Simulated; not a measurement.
# C (Fd-3m, 2 atoms in the cell): free strain along [100] against strain, fitted and tested on a withheld row

System: C (Fd-3m, 2 atoms in the cell), 2 C in the cell. From the study “C (Fd-3m, 2 atoms in the cell): modes against uniaxial strain along [001]”.

Method: DFT LDA, scalar-relativistic, plane waves, PAW; PAW set soft_1. Settings shared by all rows: cutoff 420 eV. The PAW files were made for PBE; the program adapts parts of them to the functional of the run, but their partial waves stay those of PBE, an approximation that was not tested in this session. Only the zone centre was solved, so an instability at another wavevector cannot show here.

Stress is positive in compression; energies are extrapolated to zero smearing, and E0 is that at rest; the edges not held and the atoms are relaxed in each cell.

Computed values, one withheld:

```
strain (%)  free strain along [100] (%)
        -4                       0.5688
        -3                       0.4082
        -2                            ?
        -1                       0.1237
         0                       0.0000
         1                      -0.1134
         2                      -0.2147
         3                      -0.3051
         4                      -0.3850
```

**Question.** What free strain along [100] should the row at strain = -2 % hold? Fit a suitable law to the other rows.

**Law.** A free edge answers a strain in proportion at first, so a cubic holds the ratio and its change. In symbols, y = c0 + c1 x + c2 x² + c3 x³, both in %, with free strain along [100] in %.

**Fit.** Least squares on 8 rows gives c0 = -4.0443e-4, c1 = -0.11848, c2 = 0.005769 and c3 = -4.6359e-5.

```
strain (%)  computed       fit  computed − fit
        -4    0.5688   0.56879         0.00001
        -3    0.4082   0.40821        -0.00001
        -1    0.1237   0.12389        -0.00019
         0    0.0000  -0.00040         0.00040
         1   -0.1134  -0.11316        -0.00024
         2   -0.2147  -0.21466        -0.00004
         3   -0.3051  -0.30518         0.00008
         4   -0.3850  -0.38499        -0.00001
```

At zero strain the ratio is −c1 = 0.118, the Poisson ratio for this pair of directions.

**Prediction.** At strain = -2 % the law predicts 0.26000 %. The computed value is 0.2596 %, 0.00040 below the prediction (0.2 % of it). The row lies between fitted rows, so this is an interpolation. The miss is 2.2 times the rms residual of the fit, 0.00018.

Measured cost of this study's runs, whether or not they are used above (LDA, C, 2 atoms, cutoff 420 eV), all on 4 threads of Intel Xeon at 2.50GHz (Skylake/Cascade Lake), shared host:

| run | k-mesh | runs | wall time |
| --- | --- | --- | --- |
| cell relaxation | 10×10×10 | 1 | 6.4 s |
| cell relaxation | 12×12×12 | 10 | 5.5 to 19 s each |
| DFPT phonons | 12×12×12 | 9 | 31 to 93 s each |

[Logs are printed without paths, hosts, clocks, repeated set-up lines and the standing remarks that a program may print on its own settings, such as how far it seeks lower states.]

[Hosts, paths, dates, database ids (printed as entryN), source tags and the programs' standing remarks are cut or masked in the printed files.]
